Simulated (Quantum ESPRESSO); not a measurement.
# KMnAs: magnetism against a distortion at fixed volume

Wanted: the trend of the moments of KMnAs with a distortion at fixed volume.

Program: Quantum ESPRESSO 7.5. Level of theory: PBEsol; plane waves with GBRV 1.5 PBEsol potentials, no spin-orbit coupling. Results are calculated unless marked as measured.

## 1. Starting point

It takes space group P4/nmm (No. 129, tetragonal). The conventional cell has a = 4.372 Å, b = 4.372 Å, c = 7.975 Å, α = 90.00°, β = 90.00°, γ = 90.00°. Nearest to K lie 6 As at 3.40 to 4.13 Å and 4 Mn at 3.53 Å and 4 K at 3.94 Å. Nearest to Mn lie 4 As at 2.58 Å and 4 Mn at 3.09 Å and 4 K at 3.53 Å. Nearest to As lie 4 Mn at 2.58 Å and 6 K at 3.40 to 4.13 Å and 4 As at 4.12 Å. Farther neighbours are not listed.

Structure file:

```cif
data_structure
_symmetry_space_group_name_H-M 'P 1'
_symmetry_Int_Tables_number 1
_cell_length_a 4.3719
_cell_length_b 4.3719
_cell_length_c 7.9746
_cell_angle_alpha 90.000
_cell_angle_beta 90.000
_cell_angle_gamma 90.000
_cell_volume 152.42
loop_
_atom_site_label
_atom_site_type_symbol
_atom_site_fract_x
_atom_site_fract_y
_atom_site_fract_z
_atom_site_occupancy
K1 K 0.50000 0.00000 0.65286 1
K2 K 0.00000 0.50000 0.34714 1
Mn3 Mn 0.50000 0.50000 0.00000 1
Mn4 Mn 0.00000 0.00000 0.00000 1
As5 As 0.50000 0.00000 0.17073 1
As6 As 0.00000 0.50000 0.82927 1
```

The cell comes from Materials Project 2023-11-01, a database of computed structures, and need not be the stable phase.

## 2. Factor along z 0.92, ferro ++

Lengths along Cartesian z scale by the factor and those normal to it by its inverse root. Atoms keep their fractional places. Seeded atoms are those given a starting moment.

Contents of pw.in:

```
&CONTROL
  calculation = 'scf'
  prefix = 'pwscf'
  outdir = './tmp'
  pseudo_dir = './pseudo'
  disk_io = 'nowf'
  tprnfor = .true.
  tstress = .true.
/
&SYSTEM
  ibrav = 0
  nat = 6
  ntyp = 3
  ecutwfc = 40
  ecutrho = 280
  nbnd = 43
  occupations = 'smearing'
  smearing = 'fd'
  degauss = 0.00734986
  nspin = 2
  starting_magnetization(1) = 0
  starting_magnetization(2) = 0.2333
  starting_magnetization(3) = 0
/
&ELECTRONS
  conv_thr = 1.2d-08
  electron_maxstep = 150
  mixing_beta = 0.3
/
ATOMIC_SPECIES
K      39.0983 k_pbesol_v1.4.uspp.F.UPF
Mn     54.9380 mn_pbesol_v1.5.uspp.F.UPF
As     74.9216 as_pbesol_v1.uspp.F.UPF
CELL_PARAMETERS bohr
   8.6133460309    0.0000000000    0.0000000000
   0.0000000000    8.6133460309    0.0000000000
   0.0000000000    0.0000000000   13.8642790522
ATOMIC_POSITIONS crystal
K       0.5000000000    0.0000000000    0.6528580000
K       0.0000000000    0.5000000000    0.3471420000
Mn      0.5000000000    0.5000000000    0.0000000000
Mn      0.0000000000    0.0000000000    0.0000000000
As      0.5000000000    0.0000000000    0.1707350000
As      0.0000000000    0.5000000000    0.8292650000
K_POINTS automatic
6 6 6 0 0 0
```

Started as:

```
> OMP_NUM_THREADS=1 mpirun -n 2 pw.x -nk 2 -in pw.in > pw.out
```

The log of the run:

```text
Program PWSCF v.7.5 starts

     Message from routine setup:
     using ibrav=0 with symmetry is DISCOURAGED, use correct ibrav instead

     K-points division:     npool     =       2
     Subspace diagonalization in iterative solution of the eigenvalue problem:

     bravais-lattice index     =            0
     lattice parameter (alat)  =       8.6133  a.u.
     unit-cell volume          =    1028.5871 (a.u.)^3
     number of atoms/cell      =            6
     number of atomic types    =            3
     number of electrons       =        58.00
     number of Kohn-Sham states=           43
     kinetic-energy cutoff     =      40.0000  Ry
     charge density cutoff     =     280.0000  Ry
     scf convergence threshold =      1.2E-08
     mixing beta               =       0.3000
     number of iterations used =            8  plain     mixing
     Exchange-correlation= SLA  PW   PSX  PSC
                           (   1   4  10   8   0   0   0)

     celldm(1)=   8.613346  celldm(2)=   0.000000  celldm(3)=   0.000000
     celldm(4)=   0.000000  celldm(5)=   0.000000  celldm(6)=   0.000000

     crystal axes: (cart. coord. in units of alat)
               a(1) = (   1.000000   0.000000   0.000000 )
               a(2) = (   0.000000   1.000000   0.000000 )
               a(3) = (   0.000000   0.000000   1.609628 )

     reciprocal axes: (cart. coord. in units 2 pi/alat)
               b(1) = (  1.000000  0.000000  0.000000 )
               b(2) = (  0.000000  1.000000  0.000000 )
               b(3) = (  0.000000  0.000000  0.621262 )

     PseudoPot. # 1 for K  read from file:
     k_pbesol_v1.4.uspp.F.UPF
     Pseudo is Ultrasoft + core correction, Zval =  9.0

     PseudoPot. # 2 for Mn read from file:
     mn_pbesol_v1.5.uspp.F.UPF
     Pseudo is Ultrasoft + core correction, Zval = 15.0

     PseudoPot. # 3 for As read from file:
     as_pbesol_v1.uspp.F.UPF
     Pseudo is Ultrasoft + core correction, Zval =  5.0

     atomic species   valence    mass     pseudopotential
     K                 9.00    39.09830     K ( 1.00)
     Mn               15.00    54.93800     Mn( 1.00)
     As                5.00    74.92160     As( 1.00)

     Starting magnetic structure
     atomic species   magnetization
     K               0.000
     Mn              0.233
     As              0.000

     16 Sym. Ops., with inversion, found ( 8 have fractional translation)

   Cartesian axes

     site n.     atom                  positions (alat units)
         1        K      tau(   1) = (   0.5000000   0.0000000   1.0508582  )
         2        K      tau(   2) = (   0.0000000   0.5000000   0.5587693  )
         3        Mn     tau(   3) = (   0.5000000   0.5000000   0.0000000  )
         4        Mn     tau(   4) = (   0.0000000   0.0000000   0.0000000  )
         5        As     tau(   5) = (   0.5000000   0.0000000   0.2748198  )
         6        As     tau(   6) = (   0.0000000   0.5000000   1.3348078  )

     number of k points=    40  Fermi-Dirac smearing, width (Ry)=  0.0073
                       cart. coord. in units 2pi/alat
        k(    1) = (   0.0000000   0.0000000   0.0000000), wk =   0.0046296
        k(    2) = (   0.0000000   0.0000000   0.1035436), wk =   0.0092593
        k(    3) = (   0.0000000   0.0000000   0.2070872), wk =   0.0092593
        k(    4) = (   0.0000000   0.0000000  -0.3106309), wk =   0.0046296
        k(    5) = (   0.0000000   0.1666667   0.0000000), wk =   0.0185185
        [... 35 further k-points ...]

     Dense  grid:    81401 G-vectors     FFT dimensions: (  48,  48,  75)

     Smooth grid:    35227 G-vectors     FFT dimensions: (  36,  36,  60)

     Check: negative core charge=   -0.000018
     Generating pointlists ...
     new r_m :   0.3093 (alat units)  2.6641 (a.u.) for type    1
     new r_m :   0.2354 (alat units)  2.0272 (a.u.) for type    2
     new r_m :   0.2354 (alat units)  2.0272 (a.u.) for type    3

     Initial potential from superposition of free atoms

     starting charge      55.9920, renormalised to      58.0000
     Starting wfcs are   50 randomized atomic wfcs

     Self-consistent Calculation

     iteration #  1     ecut=    40.00 Ry     beta= 0.30
     Davidson diagonalization with overlap
     ethr =  1.00E-02,  avg # of iterations =  6.1

     total energy              =    -612.66744194 Ry
     estimated scf accuracy    <       9.45189593 Ry

     total magnetization       =     5.34 Bohr mag/cell
     absolute magnetization    =     5.53 Bohr mag/cell

     iteration #  2     ecut=    40.00 Ry     beta= 0.30
     Davidson diagonalization with overlap
     ethr =  1.00E-02,  avg # of iterations =  3.5

     total energy              =    -613.42435392 Ry
     estimated scf accuracy    <      29.92771403 Ry

     total magnetization       =     0.92 Bohr mag/cell
     absolute magnetization    =     0.95 Bohr mag/cell

     [... further iterations left out ...]

     iteration # 14     ecut=    40.00 Ry     beta= 0.30
     Davidson diagonalization with overlap
     ethr =  1.87E-10,  avg # of iterations =  6.5

     negative rho (up, down):  0.000E+00 4.633E-04

     total energy              =    -616.03305654 Ry
     estimated scf accuracy    <       0.00000002 Ry

     total magnetization       =     8.46 Bohr mag/cell
     absolute magnetization    =     8.70 Bohr mag/cell

     iteration # 15     ecut=    40.00 Ry     beta= 0.30
     Davidson diagonalization with overlap
     ethr =  2.64E-11,  avg # of iterations =  5.5

     negative rho (up, down):  0.000E+00 4.633E-04

     Magnetic moment per site  (integrated on atomic sphere of radius R)
     atom   1 (R=0.309)  charge=  8.0881  magn=  0.0430
     atom   2 (R=0.309)  charge=  8.0881  magn=  0.0430
     atom   3 (R=0.235)  charge= 13.2945  magn=  3.7677
     atom   4 (R=0.235)  charge= 13.2945  magn=  3.7677
     atom   5 (R=0.235)  charge=  3.0566  magn= -0.0298
     atom   6 (R=0.235)  charge=  3.0566  magn= -0.0298

     End of self-consistent calculation

     [... lines left out ...]
     the Fermi energy is     7.1464 ev

!    total energy              =    -616.03305655 Ry
     estimated scf accuracy    <          9.7E-09 Ry
     smearing contrib. (-TS)   =      -0.00902576 Ry
     internal energy E=F+TS    =    -616.02403079 Ry

     The total energy is F=E-TS. E is the sum of the following terms:
     one-electron contribution =    -442.11631309 Ry
     hartree contribution      =     235.92282145 Ry
     xc contribution           =    -133.25694294 Ry
     ewald contribution        =    -276.57359621 Ry

     total magnetization       =     8.46 Bohr mag/cell
     absolute magnetization    =     8.70 Bohr mag/cell

     convergence has been achieved in  15 iterations

     negative rho (up, down):  0.000E+00 4.633E-04

     Forces acting on atoms (cartesian axes, Ry/au):

     atom    1 type  1   force =     0.00000000    0.00000000   -0.00097449
     atom    2 type  1   force =     0.00000000    0.00000000    0.00097449
     atom    3 type  2   force =     0.00000000    0.00000000    0.00000000
     atom    4 type  2   force =     0.00000000    0.00000000    0.00000000
     atom    5 type  3   force =     0.00000000    0.00000000   -0.00924789
     atom    6 type  3   force =     0.00000000    0.00000000    0.00924789

     Total force =     0.013151     Total SCF correction =     0.000133

     Computing stress (Cartesian axis) and pressure

     negative rho (up, down):  0.000E+00 4.633E-04
          total   stress  (Ry/bohr**3)                   (kbar)     P=      -29.50
  -0.00026854   0.00000000   0.00000000          -39.50        0.00        0.00
   0.00000000  -0.00026854   0.00000000            0.00      -39.50        0.00
   0.00000000   0.00000000  -0.00006450            0.00        0.00       -9.49

=------------------------------------------------------------------------------=
   JOB DONE.
=------------------------------------------------------------------------------=
```

Elapsed: 4.5 min, on 2 MPI ranks of Arm Neoverse V1, shared host; peak memory 0.68 GiB; 8.9 min of CPU time.

Spin moment in the atom's sphere by atom:

```
atom  spin moment in the atom's sphere (μB)
  K1                                   0.04
  K2                                   0.04
 Mn3                                   3.77
 Mn4                                   3.77
 As5                                  -0.03
 As6                                  -0.03
```

Read from the output:

```yaml
smearing_term_ts: 0.1228 eV
pressure: -2.950 GPa
magnetization: 8.463 μB
absolute_magnetization: 8.7 μB
final_state: ferromagnetic
```

## 3. Factor along z 0.92, antiferro +-

Changes to pw.in since step 2:

```diff
@@ -12,6 +12,6 @@
   nat = 6
-  ntyp = 3
+  ntyp = 4
   ecutwfc = 40
   ecutrho = 280
-  nbnd = 43
+  nbnd = 39
   occupations = 'smearing'
@@ -22,3 +22,4 @@
   starting_magnetization(2) = 0.2333
-  starting_magnetization(3) = 0
+  starting_magnetization(3) = -0.2333
+  starting_magnetization(4) = 0
 /
@@ -31,3 +32,4 @@
 K      39.0983 k_pbesol_v1.4.uspp.F.UPF
-Mn     54.9380 mn_pbesol_v1.5.uspp.F.UPF
+Mn1    54.9380 mn_pbesol_v1.5.uspp.F.UPF
+Mn2    54.9380 mn_pbesol_v1.5.uspp.F.UPF
 As     74.9216 as_pbesol_v1.uspp.F.UPF
@@ -40,4 +42,4 @@
 K       0.0000000000    0.5000000000    0.3471420000
-Mn      0.5000000000    0.5000000000    0.0000000000
-Mn      0.0000000000    0.0000000000    0.0000000000
+Mn1     0.5000000000    0.5000000000    0.0000000000
+Mn2     0.0000000000    0.0000000000    0.0000000000
 As      0.5000000000    0.0000000000    0.1707350000
```

The log of the run:

```text
     [... lines left out ...]
Program PWSCF v.7.5 starts
     [... lines left out ...]
     number of atoms/cell      =            6
     [... lines left out ...]
     number of electrons       =        58.00
     number of Kohn-Sham states=           39
     kinetic-energy cutoff     =      40.0000  Ry
     charge density cutoff     =     280.0000  Ry
     scf convergence threshold =      1.2E-08
     [... lines left out ...]
      8 Sym. Ops. (no inversion) found
     [... lines left out ...]
     number of k points=    40  Fermi-Dirac smearing, width (Ry)=  0.0073
     [... lines left out ...]
     iteration # 16     ecut=    40.00 Ry     beta= 0.30
     [... lines left out ...]
     Magnetic moment per site  (integrated on atomic sphere of radius R)
     atom   1 (R=0.309)  charge=  8.0826  magn= -0.0000
     atom   2 (R=0.309)  charge=  8.0826  magn= -0.0000
     atom   3 (R=0.235)  charge= 13.2904  magn=  3.7793
     atom   4 (R=0.235)  charge= 13.2907  magn= -3.7794
     atom   5 (R=0.235)  charge=  3.0682  magn= -0.0000
     atom   6 (R=0.235)  charge=  3.0682  magn= -0.0000
     [... lines left out ...]
     the Fermi energy is     7.1722 ev
!    total energy              =    -616.08328045 Ry
     estimated scf accuracy    <          9.7E-09 Ry
     smearing contrib. (-TS)   =      -0.00061525 Ry
     [... lines left out ...]
     total magnetization       =    -0.00 Bohr mag/cell
     absolute magnetization    =     8.49 Bohr mag/cell
     convergence has been achieved in  16 iterations
     [... lines left out ...]
     Total force =     0.001793     Total SCF correction =     0.000199
     [... lines left out ...]
          total   stress  (Ry/bohr**3)                   (kbar)     P=      -36.85
     [... lines left out ...]
```

Wall time 4.2 min (2 MPI ranks); peak memory 0.67 GiB; 8.5 min of CPU time.

Spin moment in the atom's sphere by atom:

```csv
atom,spin moment in the atom's sphere (μB)
K1,0.00
K2,0.00
Mn3,3.78
Mn4,-3.78
As5,0.00
As6,0.00
```

Read from the output:

- smearing term TS: 0.008371 eV
- pressure: -3.685 GPa
- magnetization: 0 μB
- absolute magnetization: 8.494 μB
- final state: antiferromagnetic

## 4. Factor along z 0.92, no spin polarisation

Changes to pw.in since step 3:

```diff
@@ -12,3 +12,3 @@
   nat = 6
-  ntyp = 4
+  ntyp = 3
   ecutwfc = 40
@@ -19,7 +19,2 @@
   degauss = 0.00734986
-  nspin = 2
-  starting_magnetization(1) = 0
-  starting_magnetization(2) = 0.2333
-  starting_magnetization(3) = -0.2333
-  starting_magnetization(4) = 0
 /
@@ -32,4 +27,3 @@
 K      39.0983 k_pbesol_v1.4.uspp.F.UPF
-Mn1    54.9380 mn_pbesol_v1.5.uspp.F.UPF
-Mn2    54.9380 mn_pbesol_v1.5.uspp.F.UPF
+Mn     54.9380 mn_pbesol_v1.5.uspp.F.UPF
 As     74.9216 as_pbesol_v1.uspp.F.UPF
@@ -42,4 +36,4 @@
 K       0.0000000000    0.5000000000    0.3471420000
-Mn1     0.5000000000    0.5000000000    0.0000000000
-Mn2     0.0000000000    0.0000000000    0.0000000000
+Mn      0.5000000000    0.5000000000    0.0000000000
+Mn      0.0000000000    0.0000000000    0.0000000000
 As      0.5000000000    0.0000000000    0.1707350000
```

The log of the run:

```text
     [... lines left out ...]
Program PWSCF v.7.5 starts
     [... lines left out ...]
     number of atoms/cell      =            6
     [... lines left out ...]
     number of electrons       =        58.00
     number of Kohn-Sham states=           39
     kinetic-energy cutoff     =      40.0000  Ry
     charge density cutoff     =     280.0000  Ry
     scf convergence threshold =      1.2E-08
     [... lines left out ...]
     16 Sym. Ops., with inversion, found ( 8 have fractional translation)
     [... lines left out ...]
     number of k points=    40  Fermi-Dirac smearing, width (Ry)=  0.0073
     [... lines left out ...]
     iteration # 19     ecut=    40.00 Ry     beta= 0.30
     [... lines left out ...]
     the Fermi energy is     6.8660 ev
!    total energy              =    -615.88535156 Ry
     estimated scf accuracy    <          4.2E-09 Ry
     smearing contrib. (-TS)   =      -0.02702320 Ry
     [... lines left out ...]
     convergence has been achieved in  19 iterations
     [... lines left out ...]
     Total force =     0.097284     Total SCF correction =     0.000040
     [... lines left out ...]
          total   stress  (Ry/bohr**3)                   (kbar)     P=     -111.65
     [... lines left out ...]
```

Elapsed: 2.8 min, on 2 MPI ranks; peak memory 0.52 GiB; 5.6 min of CPU time.

Read from the output:

```
smearing term TS : 0.3677 eV
pressure         : -11.16 GPa
final state      : non-magnetic (no spin polarisation)
```

## 5. Factor along z 1.08, ferro ++

Changes to pw.in since step 4:

```diff
@@ -15,3 +15,3 @@
   ecutrho = 280
-  nbnd = 39
+  nbnd = 43
   occupations = 'smearing'
@@ -19,2 +19,6 @@
   degauss = 0.00734986
+  nspin = 2
+  starting_magnetization(1) = 0
+  starting_magnetization(2) = 0.2333
+  starting_magnetization(3) = 0
 /
@@ -30,5 +34,5 @@
 CELL_PARAMETERS bohr
-   8.6133460309    0.0000000000    0.0000000000
-   0.0000000000    8.6133460309    0.0000000000
-   0.0000000000    0.0000000000   13.8642790522
+   7.9497584089    0.0000000000    0.0000000000
+   0.0000000000    7.9497584089    0.0000000000
+   0.0000000000    0.0000000000   16.2754580177
 ATOMIC_POSITIONS crystal
```

The log of the run:

```text
     [... lines left out ...]
Program PWSCF v.7.5 starts
     [... lines left out ...]
     number of atoms/cell      =            6
     [... lines left out ...]
     number of electrons       =        58.00
     number of Kohn-Sham states=           43
     kinetic-energy cutoff     =      40.0000  Ry
     charge density cutoff     =     280.0000  Ry
     scf convergence threshold =      1.2E-08
     [... lines left out ...]
     16 Sym. Ops., with inversion, found ( 8 have fractional translation)
     [... lines left out ...]
     number of k points=    40  Fermi-Dirac smearing, width (Ry)=  0.0073
     [... lines left out ...]
     iteration # 17     ecut=    40.00 Ry     beta= 0.30
     [... lines left out ...]
     Magnetic moment per site  (integrated on atomic sphere of radius R)
     atom   1 (R=0.328)  charge=  8.0321  magn=  0.0357
     atom   2 (R=0.328)  charge=  8.0321  magn=  0.0357
     atom   3 (R=0.252)  charge= 13.2727  magn=  3.5052
     atom   4 (R=0.252)  charge= 13.2727  magn=  3.5052
     atom   5 (R=0.252)  charge=  2.9829  magn= -0.0687
     atom   6 (R=0.252)  charge=  2.9829  magn= -0.0687
     [... lines left out ...]
     the Fermi energy is     7.1629 ev
!    total energy              =    -616.04093060 Ry
     estimated scf accuracy    <          7.0E-09 Ry
     smearing contrib. (-TS)   =      -0.01088762 Ry
     [... lines left out ...]
     total magnetization       =     7.78 Bohr mag/cell
     absolute magnetization    =     8.19 Bohr mag/cell
     convergence has been achieved in  17 iterations
     [... lines left out ...]
     Total force =     0.032927     Total SCF correction =     0.000294
     [... lines left out ...]
          total   stress  (Ry/bohr**3)                   (kbar)     P=      -27.77
     [... lines left out ...]
```

The job ended after 5.3 min (2 MPI ranks; peak memory 0.69 GiB; 11 min of CPU time).

This step gave:

```yaml
smearing_term_ts: 0.1481 eV
pressure: -2.777 GPa
magnetization: 7.78 μB
absolute_magnetization: 8.187 μB
final_state: ferromagnetic
largest_moment: 3.505 μB
```

## 6. The series

The runs not shown differ from these in the moved quantity alone.

States, by row:

```csv
tetragonal,ferro ++,antiferro +-,no spin polarisation
0.92,ferromagnetic,antiferromagnetic,non-magnetic
0.96,ferromagnetic,antiferromagnetic,non-magnetic
1,ferromagnetic,antiferromagnetic,non-magnetic
1.04,ferromagnetic,antiferromagnetic,non-magnetic
1.08,ferromagnetic,antiferromagnetic,non-magnetic
```

Largest site moment against tetragonal:

```csv
tetragonal (factor),ferro ++ (μB),antiferro +- (μB)
0.9200,3.77,3.78
0.9600,3.71,3.73
1.0000,3.65,3.69
1.0400,3.58,3.65
1.0800,3.51,3.60
```

Table of energy less that of the parallel start by tetragonal; values in meV a seeded atom:

```csv
tetragonal (factor),antiferro +-,no spin polarisation
0.9200,-342,1005
0.9600,-373,921
1.0000,-395,848
1.0400,-410,774
1.0800,-417,698
```

Energy over the lowest against tetragonal; values in meV an atom:

```csv
tetragonal (factor),ferro ++,antiferro +-,no spin polarisation
0.9200,160,46.6,495
0.9600,145,20.3,452
1.0000,137,5.25,420
1.0400,137,0,395
1.0800,143,3.70,375
```

## 7. Summary of results

| Property | Result |
| --- | --- |
| moment, parallel start | 3.51 to 3.77 μB |
| states met from these starts | antiferromagnetic and ferromagnetic |

**Reading.** The moment of the parallel start goes from 3.77 μB at 0.92 to 3.51 μB at 1.08. The net moment of the cell goes from 8.46 to 7.78 μB. The radius of the spheres follows the nearest distance, so part of the change of the site moments is the spheres'. The largest moment of the start antiferro +- lies between 3.60 and 3.78 μB. The start antiferro +- lies under the parallel one at every finished point, by 342 to 417 meV a seeded atom. Energies are free energies at an electronic temperature of 1160 K, which lowers moments and differences where the moments are itinerant.

[Logs and program files are shortened in this print: banners, set-up blocks, solver, clock and traceback lines can be left out without a mark of their own.]

[Logs are printed without paths, hosts, clocks, repeated set-up lines and the standing remarks that a program may print on its own settings, such as how far it seeks lower states.]

[Hosts, paths, dates, database ids (printed as entryN), source tags and the programs' standing remarks are cut or masked in the printed files.]

[Where a cell is said to come from a database of computed structures, the database is the Materials Project.]
